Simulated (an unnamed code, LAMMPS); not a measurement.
# Site preference of As in place of P in glassy 67P2O5-33MgO (mol %) (80 atoms)

At which site of glassy 67P2O5-33MgO (mol %) (80 atoms) does As in place of P cost least, and what about the site decides it?

Main program and level: unnamed code; Kohn-Sham DFT, PBE, PAW (set soft_2), plane waves.

### 1. The starting structure

The cell holds 80 atoms: 20 P, 5 Mg and 55 O. Its edges and angles: a = 10.137 Å, b = 10.137 Å, c = 10.137 Å, α = 90.0°, β = 90.0°, γ = 90.0°. 80 atoms (20 P, 5 Mg, 55 O) placed at random at 2.58 g/cm³, melted at 4000 K for 10 ps at fixed volume with the Morse and Coulomb pair potential with partial charges (Pedone, Malavasi, Menziani, Cormack and Segre, J. Phys. Chem. B 110, 11780 (2006)). Quenched from 4000 K to 300 K at 25 K/ps and fixed volume, held 5 ps.

Limits known from the start: The quench rate of 25 K/ps far exceeds what a furnace or splat quench reaches, so expect more defects and frozen-in strain than in a real sample. The starting topology of bonds comes from the classical model, and needn't be the one that DFT or experiment would give. The Brillouin zone is sampled at Γ only, in a cell whose shortest periodic width is 10 Å.

### 2. Single point at the start

A single point comes first, to see the forces before anything moves.

Input file input.yaml:

```yaml
crystal:
  lattice:
    - [10.137, 0.0, 0.0]
    - [0.0, 10.137, 0.0]
    - [0.0, 0.0, 10.137]
  atoms:
    - { symbol: P, position: [0.47375, 0.8813, 0.91748] }
    - { symbol: P, position: [0.06331, 0.81477, 0.54975] }
    - { symbol: P, position: [0.18546, 0.47745, 0.96002] }
    - { symbol: P, position: [0.62355, 0.19789, 0.23108] }
    - { symbol: P, position: [0.29242, 0.61594, 0.54516] }
    - { symbol: P, position: [0.80132, 0.38472, 0.06004] }
    - { symbol: P, position: [0.14269, 0.32957, 0.61067] }
    - { symbol: P, position: [0.304, 0.92164, 0.16554] }
    - { symbol: P, position: [0.63771, 0.36879, 0.79754] }
    - { symbol: P, position: [0.79222, 0.89617, 0.92892] }
    - { symbol: P, position: [0.08868, 0.90019, 0.83228] }
    - { symbol: P, position: [0.83754, 0.99421, 0.29976] }
    - { symbol: P, position: [0.45755, 0.39176, 0.39854] }
    - { symbol: P, position: [0.12734, 0.6761, 0.18596] }
    - { symbol: P, position: [0.85294, 0.35572, 0.57385] }
    - { symbol: P, position: [0.82907, 0.63993, 0.49044] }
    - { symbol: P, position: [0.5293, 0.58753, 0.18973] }
    - { symbol: P, position: [0.42977, 0.58939, 0.81973] }
    - { symbol: P, position: [0.40638, 0.90474, 0.46027] }
    - { symbol: P, position: [0.80976, 0.69644, 0.16756] }
    - { symbol: Mg, position: [0.11648, 0.09433, 0.35515] }
    - { symbol: Mg, position: [0.39204, 0.14126, 0.69872] }
    - { symbol: Mg, position: [0.70701, 0.91241, 0.59802] }
    - { symbol: Mg, position: [0.32232, 0.2356, 0.12721] }
    - { symbol: Mg, position: [0.01268, 0.12855, 0.04645] }
    - { symbol: O, position: [0.82382, 0.85728, 0.22987] }
    - { symbol: O, position: [0.9504, 0.07062, 0.23817] }
    - { symbol: O, position: [0.15559, 0.24314, 0.48965] }
    - { symbol: O, position: [0.73174, 0.37325, 0.92338] }
    - { symbol: O, position: [0.46159, 0.35083, 0.5436] }
    - { symbol: O, position: [0.1446, 0.62506, 0.32221] }
    - { symbol: O, position: [0.83297, 0.25651, 0.46802] }
    - { symbol: O, position: [0.23512, 0.05232, 0.17497] }
    - { symbol: O, position: [0.82736, 0.64363, 0.3398] }
    - { symbol: O, position: [0.16708, 0.5791, 0.07463] }
    - { symbol: O, position: [0.79232, 0.76676, 0.01932] }
    - { symbol: O, position: [0.99022, 0.33036, 0.63567] }
    - { symbol: O, position: [0.19518, 0.80374, 0.84825] }
    - { symbol: O, position: [0.43406, 0.97065, 0.80576] }
    - { symbol: O, position: [0.56534, 0.2719, 0.34998] }
    - { symbol: O, position: [0.74642, 0.89072, 0.78076] }
    - { symbol: O, position: [0.31991, 0.51859, 0.89745] }
    - { symbol: O, position: [0.10127, 0.90194, 0.43014] }
    - { symbol: O, position: [0.52805, 0.49514, 0.07472] }
    - { symbol: O, position: [0.81442, 0.5265, 0.1058] }
    - { symbol: O, position: [0.70842, 0.29252, 0.14872] }
    - { symbol: O, position: [0.86225, 0.49658, 0.52791] }
    - { symbol: O, position: [0.50466, 0.14552, 0.15734] }
    - { symbol: O, position: [0.4726, 0.73198, 0.87392] }
    - { symbol: O, position: [0.84103, 0.96773, 0.44567] }
    - { symbol: O, position: [0.21536, 0.34708, 0.02169] }
    - { symbol: O, position: [0.3839, 0.89484, 0.04036] }
    - { symbol: O, position: [0.37047, 0.75861, 0.4915] }
    - { symbol: O, position: [0.19258, 0.47415, 0.58345] }
    - { symbol: O, position: [0.32808, 0.00538, 0.53331] }
    - { symbol: O, position: [0.65295, 0.67653, 0.18359] }
    - { symbol: O, position: [0.93167, 0.32296, 0.06342] }
    - { symbol: O, position: [0.06599, 0.89821, 0.6808] }
    - { symbol: O, position: [0.55215, 0.92357, 0.48031] }
    - { symbol: O, position: [0.11331, 0.0308, 0.9009] }
    - { symbol: O, position: [0.95139, 0.86026, 0.88374] }
    - { symbol: O, position: [0.97485, 0.68738, 0.16949] }
    - { symbol: O, position: [0.73763, 0.36191, 0.67828] }
    - { symbol: O, position: [0.37033, 0.61296, 0.68256] }
    - { symbol: O, position: [0.70998, 0.68715, 0.55748] }
    - { symbol: O, position: [0.82367, 0.02485, 0.9965] }
    - { symbol: O, position: [0.17042, 0.71294, 0.5702] }
    - { symbol: O, position: [0.37601, 0.53014, 0.44332] }
    - { symbol: O, position: [0.3756, 0.91403, 0.3026] }
    - { symbol: O, position: [0.35655, 0.33925, 0.29511] }
    - { symbol: O, position: [0.41221, 0.67643, 0.18184] }
    - { symbol: O, position: [0.55605, 0.24785, 0.8056] }
    - { symbol: O, position: [0.55304, 0.49492, 0.80273] }
    - { symbol: O, position: [0.19568, 0.81328, 0.15609] }
    - { symbol: O, position: [0.07428, 0.49709, 0.86199] }
    - { symbol: O, position: [0.71067, 0.07888, 0.26924] }
    - { symbol: O, position: [0.94273, 0.73113, 0.53734] }
    - { symbol: O, position: [0.2275, 0.26986, 0.71898] }
    - { symbol: O, position: [0.61689, 0.90418, 0.96504] }
    - { symbol: O, position: [0.54799, 0.49556, 0.30994] }
kpoints:
  mp_grid: { grid: [1, 1, 1] }
hamiltonian:
  xc: pbe
scf:
  occupations: { method: gaussian, width: 0.05 }
output:
  forces: true
```

Started as:

```console
> dft run input.yaml --threads 4 --pin off --max-ram 8192MiB --backend cpu --events-out ev --progress --plain --runs-dir out
```

Numbers of over 12 decimals in the logs are rounded to 6 here.

Log:

```text
[...]
Pseudopotentials: kind: paw
Pseudopotential: P, paw, valence charge 5, recommended cutoff 420 eV (normal), P.paw
Pseudopotential: Mg, paw, valence charge 10, recommended cutoff 420 eV (normal), Mg.paw
Pseudopotential: O, paw, valence charge 6, recommended cutoff 420 eV (normal), O.paw
[... 5 lines on functional and potentials left out ...]
Crystal: 80 atoms, lattice volume = 1041.666 Å³
Basis set: ecut = 420 eV, 20341 PW (Γ), exchange–correlation on 144×144×144 points (8 copies of the dense FFT grid, shifted against one another)
Bands: 320, of which v1, the nominal top of the filled ones, is band 240 counted from 1 (239 counted from 0)
Symmetry: 1 space group operations
Space group: P1 (ITA 1), of the structure as read, at distance tolerance 1.0e-4 Å
k-points: 1
[... 7 lines on functional and potentials left out ...]
Initial density: superposition of atomic densities (neutral atoms: chi_scale 0, normalization atom), corrected by the library's trained network
Initial wavefunctions: pseudopotential atomic-orbital guess
[...]
SCF iter   1: F=—  HF=-55957.753621 eV  |F-HF|=—  |Δ(HF+E_count)|=         —  Δρ=5.40e-3  dr2=4.73e-1  ethr=1.77e-3  ⟨swp⟩=7.0  Hψ=1638  notcnv=0  defer=55
preconditioner: auto → Resta (q_TF=auto, 2.398 Å⁻¹)  ε∞=3.2  [insulator: Δε(μ)=2.097 eV  Ē_g=16.358 eV  σ=0.050 eV  W_gap=1.00  n_scr=250 (ndim 8)  ℏωp=24.1 eV  f_vac=0.182  D(μ)=0.00/eV (n_scr^D=0)  ε∞_Penn≈3.2]
SCF iter   2: F=—  HF=-55957.647905 eV  |F-HF|=—  |Δ(HF+E_count)|=   1.06e-1  Δρ=2.80e-3  dr2=8.97e-2  ethr=9.85e-5  ⟨swp⟩=3.0  Hψ=549  notcnv=0  defer=76
SCF iter   3: F=—  HF=-55957.630635 eV  |F-HF|=—  |Δ(HF+E_count)|=   1.73e-2  Δρ=1.14e-3  dr2=2.67e-2  ethr=1.87e-5  ⟨swp⟩=3.0  Hψ=446  notcnv=0  defer=34
automatic band count: iteration 3 solves 278 bands in place of 320: the levels show a gap, and the empty bands left out lie too high to hold charge; the band table lists the bands solved (type scf.n_extra_bands for more)
SCF iter   4: F=—  HF=-55957.624471 eV  |F-HF|=—  |Δ(HF+E_count)|=   6.16e-3  Δρ=4.69e-4  dr2=2.60e-3  ethr=5.56e-6  ⟨swp⟩=3.0  Hψ=444  notcnv=0  defer=34
SCF iter   5: F=—  HF=-55957.624369 eV  |F-HF|=—  |Δ(HF+E_count)|=   1.02e-4  Δρ=2.52e-4  dr2=5.89e-4  ethr=5.42e-7  ⟨swp⟩=3.0  Hψ=547  notcnv=0  defer=34
[...]
SCF iter   9: F=—  HF=-55957.625899 eV  |F-HF|=—  |Δ(HF+E_count)|=   8.63e-7  Δρ=4.93e-6  dr2=2.55e-7  ethr=3.13e-10  ⟨swp⟩=3.0  Hψ=472  notcnv=0  defer=34
SCF iter  10: F=-55957.625899 eV  HF=-55957.625899 eV  |F-HF|=1.83e-8  |Δ(HF+E_count)|=   1.52e-7  Δρ=2.85e-6  dr2=7.34e-8  ethr=2.08e-11  ⟨swp⟩=6.0  Hψ=1095  notcnv=0
SCF 1 converged in 10 iterations: F = -55957.625899 eV  dr2 = 7.34e-8
[...]
SCF converged after 10 iterations
Free energy (F): -55957.625899 eV
Harris-Foulkes:  -55957.625899 eV  (|F-HF|=1.83e-8)
Internal energy: -55957.625899 eV  (E = F + TS)
E sigma→0 (E₀):  -55957.625899 eV
Fermi energy:    5.340836 eV
--- Per-component energies (eV) ---
[...]
Σ components = -55957.625899   (vs F -55957.625899, Δ=0.00e0)
--- Forces (eV/Å), atoms counted from 1 ---
  atom   1  P      4.22965726     2.66538546    -1.52526693
  atom   2  P      3.82885245     4.61408136    -1.98432573
  atom   3  P     -5.11896455     0.06003259    -1.80352835
  atom   4  P     -3.87073999     0.55890623     0.66329383
[...]
atom  80  O      1.73407294    -0.11325191     2.39689988
  max |Σ_I F_I| component: 7.24e-5 eV/Å
```

It took 17 s on 4 threads of Arm Neoverse N1, shared host; peak memory 1.2 GiB; 61 s of CPU time.

In the SCF lines HF is the Harris–Foulkes energy and dr2 the Hartree energy of the density residual, in eV; the loop may stop once dr2 is under the threshold and the program's other checks hold. Hψ counts applications of the Hamiltonian.

The r.m.s. force at the start is 1.6 eV/Å.

### 3. Relaxation

With the cell held, the atoms are moved downhill towards a nearby minimum.

Input file input.yaml:

```yaml
crystal:
  lattice:
    - [10.137, 0.0, 0.0]
    - [0.0, 10.137, 0.0]
    - [0.0, 0.0, 10.137]
  atoms:
    [... the 80 atom lines of step 2 ...]
kpoints:
  mp_grid: { grid: [1, 1, 1] }
hamiltonian:
  xc: pbe
scf:
  occupations: { method: gaussian, width: 0.05 }
output:
  forces: true
relax:
  f_tol: 0.05
  max_steps: 120
```

Log:

```text
[...]
Crystal: 80 atoms, lattice volume = 1041.666 Å³
Basis set: ecut = 420 eV, 20341 PW (Γ), exchange–correlation on 144×144×144 points (8 copies of the dense FFT grid, shifted against one another)
Bands: 320, of which v1, the nominal top of the filled ones, is band 240 counted from 1 (239 counted from 0)
Symmetry: 1 space group operations
[...]
k-points: 1
[...]
SCF iter   1: F=—  HF=-55957.753621 eV  |F-HF|=—  |Δ(HF+E_count)|=         —  Δρ=5.40e-3  dr2=4.73e-1  ethr=1.77e-3  ⟨swp⟩=7.0  Hψ=1638  notcnv=0  defer=55
[...]
SCF iter   6: F=-55957.625881 eV  HF=-55957.625871 eV  |F-HF|=1.04e-5  |Δ(HF+E_count)|=   6.11e-6  Δρ=7.69e-5  dr2=5.45e-5  ethr=1.30e-8  ⟨swp⟩=4.0  Hψ=1342  notcnv=0
SCF 1 converged in 6 iterations: F = -55957.625881 eV  dr2 = 5.45e-5
[...]
relax step   1: F+E_penalty+E_count = -55957.62588136 eV  Δ(F+E_penalty+E_count) = +0.000e0 eV  max|allowed force component| = 5.118e0 eV/Å  Δτ_max = 0.0000 Å  (6 SCF iters, dr2 threshold 6.25e-5 eV, accepted)
[...]
relax step   2: F+E_penalty+E_count = -55961.73319140 eV  Δ(F+E_penalty+E_count) = -4.107e0 eV  max|allowed force component| = 3.334e0 eV/Å  Δτ_max = 0.1955 Å  (7 SCF iters, dr2 threshold 1.00e-4 eV, accepted)
[...]
relax step   3: F+E_penalty+E_count = -55964.98935220 eV  Δ(F+E_penalty+E_count) = -3.256e0 eV  max|allowed force component| = 1.877e0 eV/Å  Δτ_max = 0.2000 Å  (7 SCF iters, dr2 threshold 1.00e-4 eV, accepted)
relax step   4: F+E_penalty+E_count = -55966.78965326 eV  Δ(F+E_penalty+E_count) = -1.800e0 eV  max|allowed force component| = 8.823e-1 eV/Å  Δτ_max = 0.1976 Å  (7 SCF iters, dr2 threshold 1.00e-4 eV, accepted)
relax step   5: F+E_penalty+E_count = -55967.54451773 eV  Δ(F+E_penalty+E_count) = -7.549e-1 eV  max|allowed force component| = 6.095e-1 eV/Å  Δτ_max = 0.2000 Å  (7 SCF iters, dr2 threshold 1.00e-4 eV, accepted)
relax step   6: F+E_penalty+E_count = -55967.94644340 eV  Δ(F+E_penalty+E_count) = -4.019e-1 eV  max|allowed force component| = 6.825e-1 eV/Å  Δτ_max = 0.2000 Å  (6 SCF iters, dr2 threshold 8.21e-5 eV, accepted)
relax step   7: F+E_penalty+E_count = -55968.41658238 eV  Δ(F+E_penalty+E_count) = -4.701e-1 eV  max|allowed force component| = 8.771e-1 eV/Å  Δτ_max = 0.2000 Å  (7 SCF iters, dr2 threshold 1.00e-4 eV, accepted)
relax step   8: F+E_penalty+E_count = -55968.68954586 eV  Δ(F+E_penalty+E_count) = -2.730e-1 eV  max|allowed force component| = 1.132e0 eV/Å  Δτ_max = 0.1926 Å  (6 SCF iters, dr2 threshold 1.00e-4 eV, accepted)
relax step   9: F+E_penalty+E_count = -55969.08794746 eV  Δ(F+E_penalty+E_count) = -3.984e-1 eV  max|allowed force component| = 4.410e-1 eV/Å  Δτ_max = 0.2000 Å  (6 SCF iters, dr2 threshold 1.00e-4 eV, accepted)
relax step  10: F+E_penalty+E_count = -55969.24285703 eV  Δ(F+E_penalty+E_count) = -1.549e-1 eV  max|allowed force component| = 4.261e-1 eV/Å  Δτ_max = 0.2000 Å  (7 SCF iters, dr2 threshold 2.95e-5 eV, accepted)
relax step  11: F+E_penalty+E_count = -55969.35842662 eV  Δ(F+E_penalty+E_count) = -1.156e-1 eV  max|allowed force component| = 5.426e-1 eV/Å  Δτ_max = 0.1970 Å  (6 SCF iters, dr2 threshold 2.76e-5 eV, accepted)
relax step  12: F+E_penalty+E_count = -55969.38312386 eV  Δ(F+E_penalty+E_count) = -2.470e-2 eV  max|allowed force component| = 1.107e0 eV/Å  Δτ_max = 0.1951 Å  (6 SCF iters, dr2 threshold 1.00e-4 eV, accepted)
relax step  13: F+E_penalty+E_count = -55969.49000290 eV  Δ(F+E_penalty+E_count) = -1.069e-1 eV  max|allowed force component| = 5.538e-1 eV/Å  Δτ_max = 0.2000 Å  (6 SCF iters, dr2 threshold 1.00e-4 eV, accepted)
relax step  14: F+E_penalty+E_count = -55969.42290311 eV  Δ(F+E_penalty+E_count) = +6.710e-2 eV  max|allowed force component| = 7.620e-1 eV/Å  Δτ_max = 0.2000 Å  (7 SCF iters, dr2 threshold 7.67e-5 eV, rejected (line search))
relax step  15: F+E_penalty+E_count = -55969.57326679 eV  Δ(F+E_penalty+E_count) = -8.326e-2 eV  max|allowed force component| = 1.279e-1 eV/Å  Δτ_max = 0.1000 Å  (10 SCF iters, accepted)
relax step  16: F+E_penalty+E_count = -55969.59359283 eV  Δ(F+E_penalty+E_count) = -2.033e-2 eV  max|allowed force component| = 1.335e-1 eV/Å  Δτ_max = 0.1000 Å  (9 SCF iters, accepted)
relax step  17: F+E_penalty+E_count = -55969.60542317 eV  Δ(F+E_penalty+E_count) = -1.183e-2 eV  max|allowed force component| = 1.654e-1 eV/Å  Δτ_max = 0.0914 Å  (9 SCF iters, accepted)
relax step  18: F+E_penalty+E_count = -55969.61398109 eV  Δ(F+E_penalty+E_count) = -8.558e-3 eV  max|allowed force component| = 1.591e-1 eV/Å  Δτ_max = 0.0602 Å  (6 SCF iters, dr2 threshold 2.73e-5 eV, accepted)
relax step  19: F+E_penalty+E_count = -55969.62068315 eV  Δ(F+E_penalty+E_count) = -6.702e-3 eV  max|allowed force component| = 1.676e-1 eV/Å  Δτ_max = 0.0309 Å  (5 SCF iters, dr2 threshold 2.34e-5 eV, accepted)
relax step  20: F+E_penalty+E_count = -55969.62267147 eV  Δ(F+E_penalty+E_count) = -1.988e-3 eV  max|allowed force component| = 1.717e-1 eV/Å  Δτ_max = 0.2000 Å  (7 SCF iters, dr2 threshold 2.60e-5 eV, accepted)
[...]
relax step  36: F+E_penalty+E_count = -55969.85425102 eV  Δ(F+E_penalty+E_count) = -4.168e-2 eV  max|allowed force component| = 1.110e-1 eV/Å  Δτ_max = 0.0859 Å  (10 SCF iters, accepted)
[...]
relax step  39: F+E_penalty+E_count = -55969.83924302 eV  Δ(F+E_penalty+E_count) = +4.213e-2 eV  max|allowed force component| = 5.053e-1 eV/Å  Δτ_max = 0.2000 Å  (7 SCF iters, dr2 threshold 4.59e-5 eV, rejected (line search))
relax step  40: F+E_penalty+E_count = -55969.90763887 eV  Δ(F+E_penalty+E_count) = -2.626e-2 eV  max|allowed force component| = 1.937e-1 eV/Å  Δτ_max = 0.0971 Å  (10 SCF iters, accepted)
[...]
relax step  47: F+E_penalty+E_count = -55969.98885702 eV  Δ(F+E_penalty+E_count) = -1.255e-2 eV  max|allowed force component| = 4.400e-1 eV/Å  Δτ_max = 0.1445 Å  (6 SCF iters, dr2 threshold 2.15e-5 eV, accepted)
relax step  48: F+E_penalty+E_count = -55970.00241135 eV  Δ(F+E_penalty+E_count) = -1.355e-2 eV  max|allowed force component| = 3.078e-1 eV/Å  Δτ_max = 0.0317 Å  (5 SCF iters, dr2 threshold 1.00e-4 eV, accepted)
relax step  49: F+E_penalty+E_count = -55970.02227142 eV  Δ(F+E_penalty+E_count) = -1.986e-2 eV  max|allowed force component| = 2.533e-1 eV/Å  Δτ_max = 0.2000 Å  (6 SCF iters, dr2 threshold 4.63e-5 eV, accepted)
relax step  50: F+E_penalty+E_count = -55970.03726276 eV  Δ(F+E_penalty+E_count) = -1.499e-2 eV  max|allowed force component| = 1.141e-1 eV/Å  Δτ_max = 0.0334 Å  (5 SCF iters, dr2 threshold 3.14e-5 eV, accepted)
relax step  51: F+E_penalty+E_count = -55970.02089210 eV  Δ(F+E_penalty+E_count) = +1.637e-2 eV  max|allowed force component| = 1.851e-1 eV/Å  Δτ_max = 0.2000 Å  (8 SCF iters, dr2 threshold 2.64e-6 eV, rejected (line search))
relax step  52: F+E_penalty+E_count = -55970.04922330 eV  Δ(F+E_penalty+E_count) = -1.196e-2 eV  max|allowed force component| = 7.494e-2 eV/Å  Δτ_max = 0.0976 Å  (9 SCF iters, accepted)
relax step  53: F+E_penalty+E_count = -55970.05207645 eV  Δ(F+E_penalty+E_count) = -2.853e-3 eV  max|allowed force component| = 3.605e-2 eV/Å  Δτ_max = 0.0368 Å  (9 SCF iters, accepted)
relax step  54: F+E_penalty+E_count = -55970.05563034 eV  Δ(F+E_penalty+E_count) = -3.554e-3 eV  max|allowed force component| = 5.921e-2 eV/Å  Δτ_max = 0.0816 Å  (9 SCF iters, accepted)
relax step  55: F+E_penalty+E_count = -55970.05897655 eV  Δ(F+E_penalty+E_count) = -3.346e-3 eV  max|allowed force component| = 1.472e-1 eV/Å  Δτ_max = 0.1112 Å  (9 SCF iters, accepted)
relax step  56: F+E_penalty+E_count = -55970.06284258 eV  Δ(F+E_penalty+E_count) = -3.866e-3 eV  max|allowed force component| = 1.323e-1 eV/Å  Δτ_max = 0.0966 Å  (6 SCF iters, dr2 threshold 2.17e-5 eV, accepted)
relax step  57: F+E_penalty+E_count = -55970.06808574 eV  Δ(F+E_penalty+E_count) = -5.243e-3 eV  max|allowed force component| = 1.331e-1 eV/Å  Δτ_max = 0.1087 Å  (6 SCF iters, dr2 threshold 1.41e-5 eV, accepted)
relax step  58: F+E_penalty+E_count = -55970.07171380 eV  Δ(F+E_penalty+E_count) = -3.628e-3 eV  max|allowed force component| = 9.735e-2 eV/Å  Δτ_max = 0.0597 Å  (5 SCF iters, dr2 threshold 1.43e-5 eV, accepted)
relax step  59: F+E_penalty+E_count = -55970.06364782 eV  Δ(F+E_penalty+E_count) = +8.066e-3 eV  max|allowed force component| = 1.351e-1 eV/Å  Δτ_max = 0.2000 Å  (8 SCF iters, dr2 threshold 5.07e-6 eV, rejected (line search))
relax step  60: F+E_penalty+E_count = -55970.08071224 eV  Δ(F+E_penalty+E_count) = -8.998e-3 eV  max|allowed force component| = 6.000e-2 eV/Å  Δτ_max = 0.0976 Å  (9 SCF iters, accepted)
relax step  61: F+E_penalty+E_count = -55970.08145039 eV  Δ(F+E_penalty+E_count) = -7.382e-4 eV  max|allowed force component| = 1.304e-1 eV/Å  Δτ_max = 0.0707 Å  (9 SCF iters, accepted)
relax step  62: F+E_penalty+E_count = -55970.08388974 eV  Δ(F+E_penalty+E_count) = -2.439e-3 eV  max|allowed force component| = 6.255e-2 eV/Å  Δτ_max = 0.0294 Å  (6 SCF iters, dr2 threshold 6.46e-6 eV, accepted)
relax step  63: F+E_penalty+E_count = -55970.08507160 eV  Δ(F+E_penalty+E_count) = -1.182e-3 eV  max|allowed force component| = 5.872e-2 eV/Å  Δτ_max = 0.0180 Å  (7 SCF iters, accepted)
relax step  64: F+E_penalty+E_count = -55970.07451104 eV  Δ(F+E_penalty+E_count) = +1.056e-2 eV  max|allowed force component| = 1.092e-1 eV/Å  Δτ_max = 0.1428 Å  (9 SCF iters, rejected (line search))
[...]
relax step  65: F+E_penalty+E_count = -55970.08771965 eV  Δ(F+E_penalty+E_count) = -2.648e-3 eV  max|allowed force component| = 2.838e-2 eV/Å  Δτ_max = 0.0696 Å  (9 SCF iters, accepted)
SCF converged after 9 iterations
Free energy (F): -55970.087720 eV
[...]
Internal energy: -55970.087720 eV  (E = F + TS)
E sigma→0 (E₀):  -55970.087720 eV
Fermi energy:    5.071443 eV
[...]
--- Forces (eV/Å), atoms counted from 1 ---
  atom   1  P     -0.02067672    -0.01328401     0.00383168
  atom   2  P      0.01674624     0.00507896    -0.00957271
  atom   3  P      0.00642365    -0.00660013     0.00237322
  atom   4  P     -0.00901149    -0.01688529    -0.00952908
  atom   5  P     -0.00416052     0.01325199     0.00375299
  atom   6  P     -0.00050482     0.02718143    -0.01073328
  atom   7  P      0.00808146    -0.00508256    -0.00233521
  atom   8  P      0.00395536    -0.00261272     0.01394645
  atom   9  P     -0.00958127     0.00071559     0.01944740
  atom  10  P     -0.01570887     0.00997865     0.00082484
  atom  11  P      0.00448043     0.00122109     0.00669541
  atom  12  P     -0.00094906    -0.00952368     0.00831282
  atom  13  P     -0.00526765    -0.01291453    -0.00823483
  atom  14  P      0.00393001    -0.00183376    -0.00094771
[...]
atom  79  O     -0.00037730     0.00689619     0.00233984
  atom  80  O      0.00291484     0.00585635     0.00095035
  max |Σ_I F_I| component: 1.04e-4 eV/Å
--- Relaxed structure (65 steps of the walk, 57 accepted, 0 SCFs on fresh bases) ---
  F+E_penalty+E_count = -55970.08771965 eV   max|allowed force component| = 2.838e-2 eV/Å
  atoms:
    - { symbol: P, position: [0.457018, 0.894019, 0.940105] }
    - { symbol: P, position: [0.069503, 0.825372, 0.566630] }
    - { symbol: P, position: [0.188467, 0.477021, 0.954760] }
    - { symbol: P, position: [0.639786, 0.204609, 0.194283] }
[...]
- { symbol: O, position: [0.577268, 0.495933, 0.354975] }
```

The job ended after 13 min (4 threads; peak memory 1.3 GiB; 51 min of CPU time).

The relaxation converged after 65 steps, 12.5 eV below its start, with a largest force component of 0.028 eV/Å.

[end of part 1 of 4]

[Logs are printed without paths, hosts, clocks, repeated set-up lines and the standing remarks that a program may print on its own settings, such as how far it seeks lower states.]

[Hosts, paths, dates, database ids (printed as entryN), source tags and the programs' standing remarks are cut or masked in the printed files.]
